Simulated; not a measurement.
## C (Fd-3m, 2 atoms in the cell): mode 4 T2g against volume, fitted and tested on a withheld row

System: C (Fd-3m, 2 atoms in the cell), 2 C in the cell. From the study “C (Fd-3m, 2 atoms in the cell): zone-centre modes under pressure”.

Method: DFT LDA, scalar-relativistic, plane waves, PAW; PAW set soft_1. Settings shared by all rows: cutoff 420 eV. These are harmonic frequencies at zero temperature: anharmonic shifts, linewidths and thermal expansion are left out. The PAW files were made for PBE; the program adapts parts of them to the functional of the run, but their partial waves stay those of PBE, an approximation that was not tested in this session. Only the zone centre was solved, so an instability at another wavevector cannot show here.

Each mode is tracked from rest by its pattern, and modes that stay within 0.3 cm⁻¹ of each other stand once; shape and atoms are relaxed in each cell where symmetry leaves them free.

Results; the value marked ? is withheld:

| volume (Å³/atom) | mode 4 T2g (cm⁻¹) |
| --- | --- |
| 4.9547 | ? |
| 5.0648 | 1438.6 |
| 5.1749 | 1408.0 |
| 5.285 | 1378.4 |
| 5.3951 | 1350.0 |
| 5.4502 | 1336.2 |
| 5.5052 | 1322.6 |
| 5.6153 | 1296.2 |
| 5.7254 | 1270.8 |
| 5.8355 | 1246.4 |

Q: Fit the rows given and predict the mode 4 T2g at volume = 4.9547 Å³/atom.

**Law.** A mode obeys ln ω = const − γ ln V where its Grüneisen parameter γ is constant; over this range γ drifts, so a cubic in u = ln(V/5.4502) is fitted. In symbols, ln ω = c0 + c1 u + c2 u² + c3 u³, with mode 4 T2g in cm⁻¹.

**Fit.** Least squares on 9 rows gives c0 = 7.19758, c1 = -1.0151, c2 = -0.084971 and c3 = 0.45082.

| volume (Å³/atom) | ln ω | computed | fit | computed − fit |
| --- | --- | --- | --- | --- |
| 5.0648 | 7.2714 | 1438.6 | 1438.55 | 0.05 |
| 5.1749 | 7.2499 | 1408.0 | 1407.97 | 0.03 |
| 5.285 | 7.2287 | 1378.4 | 1378.47 | -0.07 |
| 5.3951 | 7.2079 | 1350.0 | 1350.03 | -0.03 |
| 5.4502 | 7.1976 | 1336.2 | 1336.19 | 0.01 |
| 5.5052 | 7.1874 | 1322.6 | 1322.63 | -0.03 |
| 5.6153 | 7.1672 | 1296.2 | 1296.24 | -0.04 |
| 5.7254 | 7.1474 | 1270.8 | 1270.83 | -0.03 |
| 5.8355 | 7.1280 | 1246.4 | 1246.37 | 0.03 |

At u = 0 the slope gives γ = −c1 = 1.02, and γ changes by −2 c2 = 0.17 per unit of ln V.

**Prediction.** At volume = 4.9547 Å³/atom, the fit gives ln ω = 7.2932, so the law predicts 1470.23 cm⁻¹. The computed value is 1470.6 cm⁻¹, 0.37 above the prediction (under 0.1 % of it). The row lies beyond the fitted rows, so this is an extrapolation.

Wall times in the study that this comes from, which may hold more runs than are used here (LDA, C, 2 atoms, cutoff 420 eV), all on 4 threads of AMD EPYC 7B13 (Zen 3), shared host:

| run | k-mesh | runs | wall time |
| --- | --- | --- | --- |
| cell relaxation | 10×10×10 | 1 | 0.67 s |
| cell relaxation | 12×12×12 | 2 | 0.48 to 0.58 s each |
| DFPT phonons and Raman tensors | 12×12×12 | 1 | 21 s |
| SCF | 12×12×12 | 9 | 0.25 to 0.27 s each |
| DFPT phonons | 12×12×12 | 9 | 4.7 to 5.1 s each |

[Hosts, paths, dates, database ids (printed as entryN), source tags and the programs' standing remarks are cut or masked in the printed files.]
